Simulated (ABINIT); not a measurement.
# AgBr (F-43m): G0W0 with ABINIT, start to end, part 2 of 3

How does a plane-wave GW calculation on AgBr (F-43m) run from the first input to the gap?

ABINIT 10.8.3; LDA and many-body steps on it, plane waves. Known limits of the many-body steps: not at the basis limit; d shell near the gap, gap tends to lie low; no spin-orbit coupling; coarse k mesh.

So far. Step 2 (Ground state): The gap is direct, at Γ.

**3. Bands along the symmetry lines**

Level of this step: DFT, LDA, plane waves, norm-conserving pseudopotentials (ABINIT).

Levels along a band path, at the cheap level, show where the edges lie and whether the meshes to come will hold them.

Contents of run.abi:

```
acell 3*1.0 Angstrom
rprim 
  -0.000000000000 3.119896340000 3.119896340000
  3.119896340000 -0.000000000000 3.119896340000
  3.119896340000 3.119896340000 -0.000000000000
ntypat 2
znucl 47 35
natom 2
typat 1 2
xred 
  0.000000000000 0.000000000000 0.000000000000
  0.750000000000 0.750000000000 0.750000000000
pp_dirpath "pseudos"
pseudos "Ag.upf, Br.upf"
ecut 39
iscf -2
irdden 1
kptopt 0
nkpt 50
kpt 
  0.00000000 0.00000000 0.00000000
  -0.06250000 -0.06250000 0.00000000
  -0.12500000 -0.12500000 0.00000000
  -0.18750000 -0.18750000 0.00000000
  -0.25000000 -0.25000000 0.00000000
  -0.31250000 -0.31250000 0.00000000
  -0.37500000 -0.37500000 0.00000000
  -0.43750000 -0.43750000 0.00000000
  -0.50000000 -0.50000000 0.00000000
  -0.48437500 -0.48437500 0.03125000
  -0.46875000 -0.46875000 0.06250000
  -0.45312500 -0.45312500 0.09375000
  -0.43750000 -0.43750000 0.12500000
  -0.42187500 -0.42187500 0.15625000
  -0.40625000 -0.40625000 0.18750000
  -0.39062500 -0.39062500 0.21875000
  -0.37500000 -0.37500000 0.25000000
  -0.37500000 0.00000000 0.37500000
  -0.32812500 0.00000000 0.32812500
  -0.28125000 0.00000000 0.28125000
  -0.23437500 0.00000000 0.23437500
  -0.18750000 0.00000000 0.18750000
  -0.14062500 0.00000000 0.14062500
  -0.09375000 0.00000000 0.09375000
  -0.04687500 0.00000000 0.04687500
  0.00000000 0.00000000 0.00000000
  0.00000000 0.00000000 0.06250000
  0.00000000 0.00000000 0.12500000
  0.00000000 0.00000000 0.18750000
  0.00000000 0.00000000 0.25000000
  0.00000000 0.00000000 0.31250000
  0.00000000 0.00000000 0.37500000
  0.00000000 0.00000000 0.43750000
  0.00000000 0.00000000 0.50000000
  -0.06250000 -0.03125000 0.46875000
  -0.12500000 -0.06250000 0.43750000
  -0.18750000 -0.09375000 0.40625000
  -0.25000000 -0.12500000 0.37500000
  -0.31250000 -0.15625000 0.34375000
  -0.37500000 -0.18750000 0.31250000
  -0.43750000 -0.21875000 0.28125000
  -0.50000000 -0.25000000 0.25000000
  -0.50000000 -0.28125000 0.21875000
  -0.50000000 -0.31250000 0.18750000
  -0.50000000 -0.34375000 0.15625000
  -0.50000000 -0.37500000 0.12500000
  -0.50000000 -0.40625000 0.09375000
  -0.50000000 -0.43750000 0.06250000
  -0.50000000 -0.46875000 0.03125000
  -0.50000000 -0.50000000 0.00000000
istwfk *1
nband 20
nbdbuf 2
tolwfr 1e-08
nstep 40
prtwf 0
prtvol 0
indata_prefix "in"
outdata_prefix "out"
tmpdata_prefix "tmp"
```

Launch:

```sh
$ OMP_NUM_THREADS=1 mpirun -n 4 abinit run.abi > log
```

Numbers of over 12 decimals in the logs are rounded to 6 here.

What it wrote:

```text
.Version 10.8.3 of ABINIT. v10.8.2 released Aug 2026.

 Symmetries : space group F-4 3 m (#216); Bravais cF (face-center cubic)
[... echo of the input left out ...]
== DATASET  1 ==================================================================
-   mpi_nproc: 4, omp_nthreads: 1 (-1 if OMP is not activated)

--- !DatasetInfo
iteration_state: {dtset: 1, }
dimensions: {natom: 2, nkpt: 50, mband: 20, nsppol: 1, nspinor: 1, nspden: 1, mpw: 4801, }
cutoff_energies: {ecut:  39.0, pawecutdg:  -1.0, }
electrons: {nelect:   2.60000000E+01, charge:   0.00000000E+00, occopt:   1.00000000E+00, tsmear:   1.00000000E-02, }

 Real(R)+Recip(G) space primitive vectors, cartesian coordinates (Bohr,Bohr^-1):
 R(1)=  0.0000000  5.8957496  5.8957496  G(1)= -0.0848069  0.0848069  0.0848069
 R(2)=  5.8957496  0.0000000  5.8957496  G(2)=  0.0848069 -0.0848069  0.0848069
 R(3)=  5.8957496  5.8957496  0.0000000  G(3)=  0.0848069  0.0848069 -0.0848069
 Unit cell volume ucvol=  4.0987091E+02 bohr^3
 Angles (23,13,12)=  6.00000000E+01  6.00000000E+01  6.00000000E+01 degrees

 getcut: wavevector=  0.0000  0.0000  0.0000  ngfft=  48  48  48
         ecut(hartree)=     39.000   => boxcut(ratio)=   2.04781

--- Pseudopotential description ------------------------------------------------
- Ag Generated using ONCVPSP code by D. R. Hamann
- 47.00000  19.00000  180309                  znucl, zion, pspdat
12 -1012 2 -1 1484                            pspcod,pspxc,lmax,lloc,mmax
     nproj     2     2     2
  pspatm : epsatm=   27.75151743
         --- l  ekb(1:nproj) -->
             0    9.563916   -0.377404
             1    3.385278   -0.142579
             2   -1.707172   -0.417657
 pspatm: atomic psp has been read  and splines computed

- Br Generated using ONCVPSP code by D. R. Hamann
- 35.00000   7.00000  180309                  znucl, zion, pspdat
12 -1012 2 -1 1084                            pspcod,pspxc,lmax,lloc,mmax
     nproj     2     2     2
  pspatm : epsatm=   10.24179696
         --- l  ekb(1:nproj) -->
[...]
pspatm: atomic psp has been read  and splines computed

--------------------------------------------------------------------------------

================================================================================
 prteigrs : about to open file out_EIG
 Non-SCF case, kpt    1 (  0.00000  0.00000  0.00000), residuals and eigenvalues=
  6.55E-09  2.22E-09  5.75E-09  8.70E-09  2.76E-09  3.09E-09  5.17E-09  5.70E-09
  3.11E-09  4.61E-09  3.25E-09  8.15E-09  9.22E-09  6.34E-09  3.34E-09  6.36E-09
  8.15E-09  8.48E-09  5.31E-06  4.94E-06
 -3.2203E+00 -1.8823E+00 -1.8823E+00 -1.8823E+00 -4.6262E-01 -6.7718E-02
 -6.7718E-02 -6.7718E-02 -1.1300E-02 -1.1300E-02  7.8779E-02  7.8779E-02
  7.8779E-02  1.0765E-01  3.3852E-01  3.3852E-01  3.3852E-01  4.7651E-01
  5.1196E-01  5.1197E-01
 Non-SCF case, kpt    2 ( -0.06250 -0.06250  0.00000), residuals and eigenvalues=
[...]
4.9186E-01  5.1260E-01
 Non-SCF case, kpt    3 ( -0.12500 -0.12500  0.00000), residuals and eigenvalues=
[...]
1.65E-09  3.04E-09  5.80E-07  3.15E-08
[...]
5.1452E-01  5.1995E-01
[...]
Non-SCF case, kpt   49 ( -0.50000 -0.46875  0.03125), residuals and eigenvalues=
[...]
5.3722E-01  5.6468E-01
 Non-SCF case, kpt   50 ( -0.50000 -0.50000  0.00000), residuals and eigenvalues=
[...]
-4.8500E-02 -4.8500E-02 -9.2341E-03 -6.9173E-03  3.9314E-03  2.2938E-02
  2.2938E-02  2.2883E-01  2.5095E-01  3.8120E-01  4.4745E-01  4.4745E-01
  5.3486E-01  5.6296E-01

--- !ResultsGS
iteration_state: {dtset: 1, }
comment   : Summary of ground state results
lattice_vectors:
- [ -0.0000000,   5.8957496,   5.8957496, ]
- [  5.8957496,  -0.0000000,   5.8957496, ]
- [  5.8957496,   5.8957496,  -0.0000000, ]
lattice_lengths: [   8.33785,    8.33785,    8.33785, ]
lattice_angles: [ 60.000,  60.000,  60.000, ] # degrees, (23, 13, 12)
lattice_volume:   4.0987091E+02
convergence: {deltae:  0.000E+00, res2:  0.000E+00, residm:  9.978E-09, diffor:  0.000E+00, }
etotal    :  -1.70781803E+02
entropy   :   0.00000000E+00
fermie    :   7.87790950E-02
cartesian_stress_tensor: null
pressure_GPa: null
xred      :
- [  0.0000E+00,   0.0000E+00,   0.0000E+00, Ag]
- [  7.5000E-01,   7.5000E-01,   7.5000E-01, Br]
cartesian_forces: null
force_length_stats: {min: null, max: null, mean: null, }

 Integrated electronic density in atomic spheres:
 ------------------------------------------------
 Atom  Sphere_radius  Integrated_density
[...]
================================================================================

 ----iterations are completed or convergence reached----

 Mean square residual over all n,k,spin=   46.468E-10; max=  99.782E-10
 reduced coordinates (array xred) for    2 atoms
       0.000000000000      0.000000000000      0.000000000000
       0.750000000000      0.750000000000      0.750000000000

 cartesian coordinates (angstrom) at end:
[...]
length scales=  1.889726125908  1.889726125908  1.889726125908 bohr
              =  1.000000000000  1.000000000000  1.000000000000 angstroms
 prteigrs : about to open file out_EIG
 Eigenvalues (hartree) for nkpt=  50  k points:
 kpt#   1, nband= 20, wtk=  1.00000, kpt=  0.0000  0.0000  0.0000 (reduced coord)
[...]
kpt#   2, nband= 20, wtk=  1.00000, kpt= -0.0625 -0.0625  0.0000 (reduced coord)
[...]
kpt#   3, nband= 20, wtk=  1.00000, kpt= -0.1250 -0.1250  0.0000 (reduced coord)
[...]
kpt#  49, nband= 20, wtk=  1.00000, kpt= -0.5000 -0.4687  0.0313 (reduced coord)
[...]
0.44179    0.44789    0.53722    0.56468
 kpt#  50, nband= 20, wtk=  1.00000, kpt= -0.5000 -0.5000  0.0000 (reduced coord)
  -3.22027   -1.88228   -1.88227   -1.88227   -0.45401   -0.08086   -0.04850   -0.04850
  -0.00923   -0.00692    0.00393    0.02294    0.02294    0.22883    0.25095    0.38120
   0.44745    0.44745    0.53486    0.56296

== END DATASET(S) ==============================================================
================================================================================

 -outvars: echo values of variables after computation  --------
            nband          20
             nkpt          50
          spgroup         216
 [... the other variables as echoed above ...]

 Calculation completed.
```

Run time: 18 s. Hardware: 4 MPI ranks of Arm Neoverse V1, shared host; peak memory 0.34 GiB; 71 s of CPU time.

This step gave:

* gap: 0.7856 eV
* k of the valence top: 0, 0, 0
* k of the conduction bottom: 0, 0, 0
* least direct gap: 0.7856 eV

The gap is 0.786 eV, as in the run before at this level.

The electronic bands at the labelled points (eV, zero at the top of the highest filled band):

| point | band 10 | band 11 | band 12 | band 13 | band 14 | band 15 | band 16 | band 17 |
| --- | --- | --- | --- | --- | --- | --- | --- | --- |
| Γ | -2.45 | 0.00 | 0.00 | 0.00 | 0.79 | 7.07 | 7.07 | 7.07 |
| halfway | -2.39 | -1.16 | -0.74 | -0.74 | 2.92 | 5.42 | 8.16 | 8.16 |
| X | -2.33 | -2.04 | -1.52 | -1.52 | 4.08 | 4.68 | 8.23 | 10.03 |
| halfway | -2.35 | -2.18 | -1.55 | -1.43 | 4.32 | 4.81 | 8.15 | 9.51 |
| U | -2.40 | -2.21 | -1.59 | -1.19 | 4.55 | 5.28 | 7.82 | 8.92 |
| jump to K | -2.40 | -2.21 | -1.59 | -1.19 | 4.55 | 5.28 | 7.82 | 8.92 |
| halfway | -2.41 | -1.50 | -0.91 | -0.33 | 2.97 | 6.15 | 6.97 | 7.69 |
| Γ | -2.45 | 0.00 | 0.00 | 0.00 | 0.79 | 7.07 | 7.07 | 7.07 |
| halfway | -2.45 | -1.37 | -0.30 | -0.30 | 2.31 | 6.22 | 7.47 | 7.47 |
| L | -2.40 | -2.32 | -0.62 | -0.62 | 3.02 | 6.63 | 7.47 | 7.47 |
| halfway | -2.40 | -2.23 | -1.27 | -0.90 | 4.09 | 6.05 | 6.90 | 8.25 |
| W | -2.24 | -2.16 | -1.92 | -1.23 | 5.06 | 5.63 | 6.94 | 7.90 |
| halfway | -2.31 | -2.20 | -1.68 | -1.34 | 4.63 | 4.87 | 8.07 | 8.49 |
| X | -2.33 | -2.04 | -1.52 | -1.52 | 4.08 | 4.68 | 8.23 | 10.03 |

**4. Empty states on the mesh, 4×4×4 mesh, 51 bands**

The sums over transitions need many empty states on a uniform mesh; this step solves for them.

Contents of run.abi:

```
acell 3*1.0 Angstrom
rprim 
  -0.000000000000 3.119896340000 3.119896340000
  3.119896340000 -0.000000000000 3.119896340000
  3.119896340000 3.119896340000 -0.000000000000
ntypat 2
znucl 47 35
natom 2
typat 1 2
xred 
  0.000000000000 0.000000000000 0.000000000000
  0.750000000000 0.750000000000 0.750000000000
pp_dirpath "pseudos"
pseudos "Ag.upf, Br.upf"
ecut 39
ngkpt 4 4 4
nshiftk 1
shiftk 0 0 0
kptopt 1
chksymbreak 0
iscf -2
irdden 1
istwfk *1
nband 51
nbdbuf 4
tolwfr 1e-09
nstep 60
prtvol 0
indata_prefix "in"
outdata_prefix "out"
tmpdata_prefix "tmp"
```

What it wrote:

```text
.Version 10.8.3 of ABINIT. v10.8.2 released Aug 2026.

 Symmetries : space group F-4 3 m (#216); Bravais cF (face-center cubic)
[... echo of the input left out ...]
== DATASET  1 ==================================================================
-   mpi_nproc: 4, omp_nthreads: 1 (-1 if OMP is not activated)

--- !DatasetInfo
iteration_state: {dtset: 1, }
dimensions: {natom: 2, nkpt: 8, mband: 51, nsppol: 1, nspinor: 1, nspden: 1, mpw: 4801, }
cutoff_energies: {ecut:  39.0, pawecutdg:  -1.0, }
electrons: {nelect:   2.60000000E+01, charge:   0.00000000E+00, occopt:   1.00000000E+00, tsmear:   1.00000000E-02, }

 Real(R)+Recip(G) space primitive vectors, cartesian coordinates (Bohr,Bohr^-1):
 R(1)=  0.0000000  5.8957496  5.8957496  G(1)= -0.0848069  0.0848069  0.0848069
 R(2)=  5.8957496  0.0000000  5.8957496  G(2)=  0.0848069 -0.0848069  0.0848069
 R(3)=  5.8957496  5.8957496  0.0000000  G(3)=  0.0848069  0.0848069 -0.0848069
 Unit cell volume ucvol=  4.0987091E+02 bohr^3
 Angles (23,13,12)=  6.00000000E+01  6.00000000E+01  6.00000000E+01 degrees

 getcut: wavevector=  0.0000  0.0000  0.0000  ngfft=  48  48  48
         ecut(hartree)=     39.000   => boxcut(ratio)=   2.04781

--- Pseudopotential description ------------------------------------------------
- Ag Generated using ONCVPSP code by D. R. Hamann
- 47.00000  19.00000  180309                  znucl, zion, pspdat
12 -1012 2 -1 1484                            pspcod,pspxc,lmax,lloc,mmax
     nproj     2     2     2
  pspatm : epsatm=   27.75151743
         --- l  ekb(1:nproj) -->
             0    9.563916   -0.377404
             1    3.385278   -0.142579
             2   -1.707172   -0.417657
 pspatm: atomic psp has been read  and splines computed

- Br Generated using ONCVPSP code by D. R. Hamann
- 35.00000   7.00000  180309                  znucl, zion, pspdat
12 -1012 2 -1 1084                            pspcod,pspxc,lmax,lloc,mmax
     nproj     2     2     2
  pspatm : epsatm=   10.24179696
         --- l  ekb(1:nproj) -->
[...]
pspatm: atomic psp has been read  and splines computed

--------------------------------------------------------------------------------

================================================================================
 prteigrs : about to open file out_EIG
 Non-SCF case, kpt    1 (  0.00000  0.00000  0.00000), residuals and eigenvalues=
  5.86E-10  2.43E-10  2.47E-10  3.75E-10  7.57E-10  1.19E-10  5.67E-10  7.56E-10
  8.71E-11  8.74E-10  8.54E-11  4.58E-10  5.97E-10  1.02E-10  5.03E-11  2.00E-10
  4.07E-10  2.49E-10  9.30E-11  6.26E-10  4.06E-10  4.32E-10  5.33E-10  2.48E-10
[...]
-3.2203E+00 -1.8823E+00 -1.8823E+00 -1.8823E+00 -4.6262E-01 -6.7718E-02
 -6.7718E-02 -6.7718E-02 -1.1300E-02 -1.1300E-02  7.8779E-02  7.8779E-02
  7.8779E-02  1.0765E-01  3.3852E-01  3.3852E-01  3.3852E-01  4.7651E-01
[...]
1.3092E+00  1.3092E+00  1.3092E+00  1.3119E+00  1.3157E+00  1.3157E+00
  1.3904E+00  1.3904E+00  1.3904E+00  1.4125E+00  1.4125E+00  1.4125E+00
[...]
prteigrs : prtvol=0 or 1, do not print more k-points.

--- !ResultsGS
iteration_state: {dtset: 1, }
comment   : Summary of ground state results
lattice_vectors:
- [ -0.0000000,   5.8957496,   5.8957496, ]
- [  5.8957496,  -0.0000000,   5.8957496, ]
- [  5.8957496,   5.8957496,  -0.0000000, ]
lattice_lengths: [   8.33785,    8.33785,    8.33785, ]
lattice_angles: [ 60.000,  60.000,  60.000, ] # degrees, (23, 13, 12)
lattice_volume:   4.0987091E+02
convergence: {deltae:  0.000E+00, res2:  0.000E+00, residm:  9.892E-10, diffor:  0.000E+00, }
etotal    :  -1.70781803E+02
entropy   :   0.00000000E+00
fermie    :   7.87790950E-02
cartesian_stress_tensor: null
pressure_GPa: null
xred      :
- [  0.0000E+00,   0.0000E+00,   0.0000E+00, Ag]
- [  7.5000E-01,   7.5000E-01,   7.5000E-01, Br]
cartesian_forces: null
force_length_stats: {min: null, max: null, mean: null, }

 Integrated electronic density in atomic spheres:
 ------------------------------------------------
 Atom  Sphere_radius  Integrated_density
[...]
================================================================================

 ----iterations are completed or convergence reached----

 Mean square residual over all n,k,spin=   44.247E-11; max=  98.917E-11
 reduced coordinates (array xred) for    2 atoms
[...]
0.750000000000      0.750000000000      0.750000000000

 cartesian coordinates (angstrom) at end:
    1      0.000000     0.000000     0.000000
    2      4.679845     4.679845     4.679845
 length scales=  1.889726125908  1.889726125908  1.889726125908 bohr
              =  1.000000000000  1.000000000000  1.000000000000 angstroms
 prteigrs : about to open file out_EIG
 Eigenvalues (hartree) for nkpt=   8  k points:
 kpt#   1, nband= 51, wtk=  0.01563, kpt=  0.0000  0.0000  0.0000 (reduced coord)
[...]
0.97682    1.03238    1.03238    1.15276    1.30924    1.30924    1.30924    1.31189
   1.31573    1.31573    1.39044    1.39044    1.39044    1.41251    1.41251    1.41251
   1.46462    1.46544    1.47379
 prteigrs : prtvol=0 or 1, do not print more k-points.

== END DATASET(S) ==============================================================
================================================================================

 -outvars: echo values of variables after computation  --------
            nband          51
             nkpt           8
          spgroup         216
 [... the other variables as echoed above ...]

 Calculation completed.
```

It took 12 s on 4 MPI ranks; peak memory 0.3 GiB; 46 s of CPU time.

Numbers from this step:

| Quantity | Value |
| --- | --- |
| gap | 0.7856 eV |
| k of the valence top | 0, 0, 0 |
| k of the conduction bottom | 0, 0, 0 |
| least direct gap | 0.7856 eV |
| k points computed | 8 |
| lowest point of the top converged band, above the valence top | 35.27 eV |

On this mesh the gap is 0.786 eV.

**5. Screening, 4×4×4 mesh, 47 bands, screening to 87.1 eV**

The RPA dielectric matrix is built and inverted for each q.

This step: RPA screening on LDA, plane waves, norm-conserving pseudopotentials.

run.abi, as its differences from that of step 4:

```diff
@@ -20,10 +20,11 @@
 chksymbreak 0
-iscf -2
-irdden 1
 istwfk *1
-nband 51
-nbdbuf 4
-tolwfr 1e-09
-nstep 60
-prtvol 0
+occopt 1
+irdwfk 1
+optdriver 3
+nband 47
+ecuteps 3.2
+inclvkb 2
+awtr 1
+symchi 1
 indata_prefix "in"
```

What it wrote:

```text
.Version 10.8.3 of ABINIT. v10.8.2 released Aug 2026.

 Symmetries : space group F-4 3 m (#216); Bravais cF (face-center cubic)
[... echo of the input left out ...]
== DATASET  1 ==================================================================
-   mpi_nproc: 4, omp_nthreads: 1 (-1 if OMP is not activated)

--- !DatasetInfo
iteration_state: {dtset: 1, }
dimensions: {natom: 2, nkpt: 8, mband: 47, nsppol: 1, nspinor: 1, nspden: 1, mpw: 4801, }
cutoff_energies: {ecut:  39.0, pawecutdg:  -1.0, }
electrons: {nelect:   2.60000000E+01, charge:   0.00000000E+00, occopt:   1.00000000E+00, tsmear:   1.00000000E-02, }

 SCREENING: Calculation of the susceptibility and dielectric matrices

 Based on a program developped by R.W. Godby, V. Olevano, G. Onida, and L. Reining.
 Incorporated in ABINIT by V. Olevano, G.-M. Rignanese, and M. Torrent.
.Using double precision arithmetic ; gwpc =  8

[... cell and pseudopotentials left out ...]
--------------------------------------------------------------------------------

 ==== K-mesh for the wavefunctions ====
 Number of points in the irreducible wedge :     8
[... list of points left out ...]
 Together with 24 symmetry operations and time-reversal symmetry
 yields    64 points in the full Brillouin Zone.

 ==== Q-mesh for the screening function ====
 Number of points in the irreducible wedge :     8
[... list of points left out ...]
 Together with 24 symmetry operations and time-reversal symmetry
 yields    64 points in the full Brillouin Zone.

 setmesh: FFT mesh size selected  =    30x   30x   30
          total number of points  =        27000

 vcoul_init : cutoff-mode = AUXILIARY_FUNCTION
 q-points for optical limit:   1
     1)      0.000010    0.000020    0.000030

- screening: taking advantage of time-reversal symmetry
- Maximum band index for partially occupied states nbvw = 13
- Remaining bands to be divided among processors   nbcw = 34
- Number of bands treated by each node ~8

 Number of electrons calculated from density =   26.0000; Expected =   26.0000
 average of density, n =  0.063435
 r_s =    1.5555
 omega_plasma =   24.2951 [eV]

 calculating chi0 at frequencies [eV] :
  1    0.000000E+00    0.000000E+00
  2    0.000000E+00    2.429510E+01

--------------------------------------------------------------------------------
  q-point number  1        q = ( 0.000000, 0.000000, 0.000000) [r.l.u.]
--------------------------------------------------------------------------------
[... chi0 elements left out ...]
 For q-point:  0.000010 0.000020 0.000030
  dielectric constant =  10.8033
  dielectric constant without local fields =  11.2797

  Average fulfillment of the sum rule on Im[epsilon] for q-point    1 :     36.16  [%]
[... wings left out ...]
  q-point number  2        q = ( 0.250000, 0.000000, 0.000000) [r.l.u.]
--------------------------------------------------------------------------------
[... chi0 elements left out ...]
  Average fulfillment of the sum rule on Im[epsilon] for q-point    2 :     52.08  [%]

 [... 6 further q-points ...]
```

The job ended after 12 s (4 MPI ranks; peak memory 0.68 GiB).

This step gave:

| Quantity | Value |
| --- | --- |
| ε∞ with local fields, on this mesh, along the program's q direction | 10.80 |
| the same without local fields | 11.28 |
| plasma frequency | 24.30 eV |
| plane waves in the screening matrix | 113 |

Local fields lower ε∞ by 4 %.

(Part 2 of 3 ends here.)

[Paths, hosts, dates, memory and timing lines, banners, echoed tables and standing remarks are left out of the program output.]

[Logs are printed without paths, hosts, clocks, repeated set-up lines and the standing remarks that a program may print on its own settings, such as how far it seeks lower states.]

[Runs of the session that timed out or met a known fault of the program may be left out.]

[Hosts, paths, dates, database ids (printed as entryN), source tags and the programs' standing remarks are cut or masked in the printed files.]

[G0W0 gaps are taken among the corrected bands and points alone; a level outside them can change the order at an edge.]

[Where the unnamed code stands beside ABINIT at settings called matched, ABINIT's density can come from a denser mesh and the files from another edition; pairs whose starting gaps differed by over 0.03 eV were left out, so agreement reads better than it is.]
